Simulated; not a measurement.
# VS2: exchange against strain, a fit and a prediction

How does one exchange coupling of VS2 follow strain? One row of the series is withheld as a test of the fit.

Program: an electronic-structure code. Level of theory: PBEsol with U = 3.2 eV on V d; plane-wave spin-polarised DFT, collinear, PAW, exchange couplings from one run's states; PAW set soft_1. Results are calculated unless marked as measured.

## Step 1: Starting point

The structure is trigonal, space group P-3m1 (No. 164). The conventional cell has a = 3.270 Å, b = 3.270 Å, c = 5.933 Å, α = 90.00°, β = 90.00°, γ = 120.00°. Nearest to V lie 6 S at 2.36 Å. Nearest to S lie 3 V at 2.36 Å. Farther neighbours and most contacts between anions are not listed.

## Step 2: The reference run

The input, input.yaml:

```yaml
crystal:
  lattice:
    - [3.2696652275, 0.0, 0.0]
    - [-1.6348326138, 2.8316131489, 0.0]
    - [0.0, 0.0, 5.93307177]
  atoms:
    - { symbol: V, position: [0.0, 0.0, 0.0], spin: 1.2 }
    - { symbol: S, position: [0.66666667, 0.33333333, 0.76062333] }
    - { symbol: S, position: [0.33333333, 0.66666667, 0.23937667] }
magnetization:
  spin_polarized: true
kpoints:
  mp_grid: { grid: [10, 10, 6] }
  band_path:
    path:
      - [0.0, 0.0, 0.0]
      - [0.5, 0.0, 0.0]
      - [0.3333333333, 0.3333333333, 0.0]
      - [0.0, 0.0, 0.0]
      - [0.0, 0.0, 0.5]
      - [0.5, 0.0, 0.5]
      - [0.3333333333, 0.3333333333, 0.5]
    npoints: 11
hamiltonian:
  xc: pbesol
  hubbard:
    sites: [{ species: V, l: d, u_eff: 3.2, starting_ns: occupation_matrices }]
    projectors: ortho-atomic
  pseudopotentials: { kind: paw, paw: { folder: soft_1 }, xc_functional: pbe }
scf:
  occupations: { method: fermi_dirac, width: 0.05 }
  lower_state_search: "off"
output:
  write_bands: true
  eigenstates:
    nscf_kmesh: { grid: [10, 10, 6] }
    top_band: c26
    exchange_couplings: { magnetic: [{ species: V }] }
checkpoint:
  read: ground.run
```

Command:

```bash
$ dft run input.yaml --threads 4 --pin off --max-ram 8192MiB --backend cpu --events-out ev --progress --plain --runs-dir out
```

Numbers of over 12 decimals in the logs are rounded to 6 here.

The log of the run:

```text
Warning: crystal.symmetry: narrowed to the stabiliser of the occupation matrices — unitary ops 12 → 4; lowered by the specified shell (site 0, l: d); largest admitted image defect 1.0e-15, smallest excluded 3.0e-1 — at a splitting's scale: the group the occupation matrices' own texture admits
[...]
k-point 0 ↑: bands = [... 9 lower, 6.1435, 6.9807, 7.7118, 8.3253, 8.5629, 8.5686, 11.2461, 11.4817, ... 1 higher]
  k-point 1 ↑: bands = [... 9 lower, 6.1421, 6.9323, 7.1337, 8.5383, 8.5441, 8.6447, 11.2882, 11.5226, ... 1 higher]
  k-point 2 ↑: bands = [... 9 lower, 6.1025, 6.1392, 7.0036, 8.4906, 8.4962, 8.8922, 11.3718, 11.6043, ... 1 higher]
  k-point 171 ↓: bands = [... 9 lower, 5.3820, 6.4375, 6.7704, 8.7294, 10.7793, 10.9599, 12.0216, 12.5506, ... 1 higher]
Occupation matrices written to <dir>
[key lines of the parts left out:]
SCF converged after 14 iterations
Magnetization: 1.0827 μB (13.0413 up, 11.9587 down)
Free energy (F): -4654.540881 eV
Fermi energy:    7.970140 eV
```

Elapsed: 3.3 min, on 4 threads of Arm Neoverse V2, shared host; peak memory 1.2 GiB.

The state is ferromagnetic, the couplings are taken by the formula for constrained moments, and E = −Σ J_ij e_i·e_j over ordered pairs of unit vectors. The series follows the V–V pairs at 3.27 Å that are the strongest in this run (other pairs at that distance have 2.50 to 2.50 meV and are not followed). The other runs scale the cell and the atoms with it by 1 + ε, without relaxing, and converge the same order anew.

## Step 3: The series

| strain ε (%) | J (meV) | mean-field temperature (K) | largest moment (μB) | cheapest rotation on the mesh | gap |
| --- | --- | --- | --- | --- | --- |
| -4 | 0.3039 | 315 | 1.10 | not negative | none |
| -2 | 2.839 | 333 | 1.17 | not negative | none |
| -1 | 3.76 | 337 | 1.20 | not negative | none |
| 0 | 4.545 | 339 | 1.24 | not negative | none |
| +1 | ? | ? | ? | ? | ? |
| +2 | 5.905 | 342 | 1.31 | not negative | none |
| +4 | 7.077 | 352 | 1.40 | not negative | none |

The cheapest rotation is the lowest energy of a small turn of the moments; a negative one marks a state that is not the lowest by its couplings. Wanted: J at strain ε = +1 %.

## Step 4: The fit

J is a net of several terms, and no law is assured; as a first guess try a power of the distance, |J| ∝ d^(−n), a straight line of ln|J| against ln(1 + ε): ln|J| = a + b ln(1 + ε), with n = −b.

| x = ln(1 + ε) | y = ln\|J\| | x − x̄ | y − ȳ | fit |
| --- | --- | --- | --- | --- |
| -0.04082 | -1.191 | -0.0388 | -2.26 | -0.2516 |
| -0.02020 | 1.043 | -0.0182 | -0.0271 | 0.4508 |
| -0.01005 | 1.324 | -0.00804 | 0.254 | 0.7966 |
| 0 | 1.514 | 0.00201 | 0.443 | 1.139 |
| 0.01980 | 1.776 | 0.0218 | 0.705 | 1.814 |
| 0.03922 | 1.957 | 0.0412 | 0.886 | 2.475 |

With x̄ = -0.002009 and ȳ = 1.071, least squares gives b = Σ(x − x̄)(y − ȳ)/Σ(x − x̄)² = 34.07 and a = ȳ − b x̄ = 1.139. At x = 0.009950 the line gives y = 1.478, so J = 4.38 meV.

## Step 5: What came out

| Property | Result |
| --- | --- |
| J predicted by the fit | 4.38 meV |
| J of the withheld run | 5.25 meV |
| mean-field temperature of the withheld run | 340 K |
| largest moment of the withheld run | 1.28 μB |
| its cheapest rotation and gap | not negative, none |

**Reading.** The fit predicts 4.38 meV, and the withheld run gave 5.25 meV: a miss of 17 %. The line holds the rows used within 156 % of J, so this law does not describe the series. No exponent is read from so poor a fit. In 4 of the 7 runs the program gave no Tyablikov temperature (mean unsettled and unstable interpolation). At -4 and -2 another pair is stronger than the one followed.

**Limits.** Computed site moments are counted inside spheres whose size follows the cell. Atoms were strained with the cell and not relaxed. Temperatures are mean-field values for classical spins, which lie above the model's own transition. Against total energies, these couplings put the other orders at 1.8 meV («antiferro q=(0,0,1/2) +−», self-consistent 2.1), 47 meV («antiferro q=(0,1/2,0) +−», self-consistent 27) and 48 meV («antiferro q=(0,1/2,1/2) +−», self-consistent 27) a magnetic atom above «ferro +» (free energies at a smearing of 0.05 eV; pairs out to 11.8 Å, the last 1 Å of which moves the sums by up to 0.72 meV; q in fractions of the reciprocal vectors of the smallest cell). The cell is a computed entry of a database, at its computed volume; whether it is the phase that this substance takes at low temperature was not checked, so the results belong to this structure alone. Left out of this account: 1 Monte Carlo run that failed a check (kept pairs that miss the full mean field or do not join the spins in all directions, a cold end out of equilibrium, or a doubtful anisotropy). The program's own search for lower states was off in the run that this rests on. This state has no gap, for one spin at least. Whether the real crystal is a metal was not checked: correlation or a distortion that this level or cell lacks can open a gap in such compounds, and a U can create order in a metal.

[Logs and program files are shortened in this print: banners, set-up blocks, solver, clock and traceback lines can be left out without a mark of their own.]

[Logs are printed without paths, hosts, clocks, repeated set-up lines and the standing remarks that a program may print on its own settings, such as how far it seeks lower states.]

[Hosts, paths, dates, database ids (printed as entryN), source tags and the programs' standing remarks are cut or masked in the printed files.]

[Where a cell is said to come from a database of computed structures, the database is the Materials Project.]
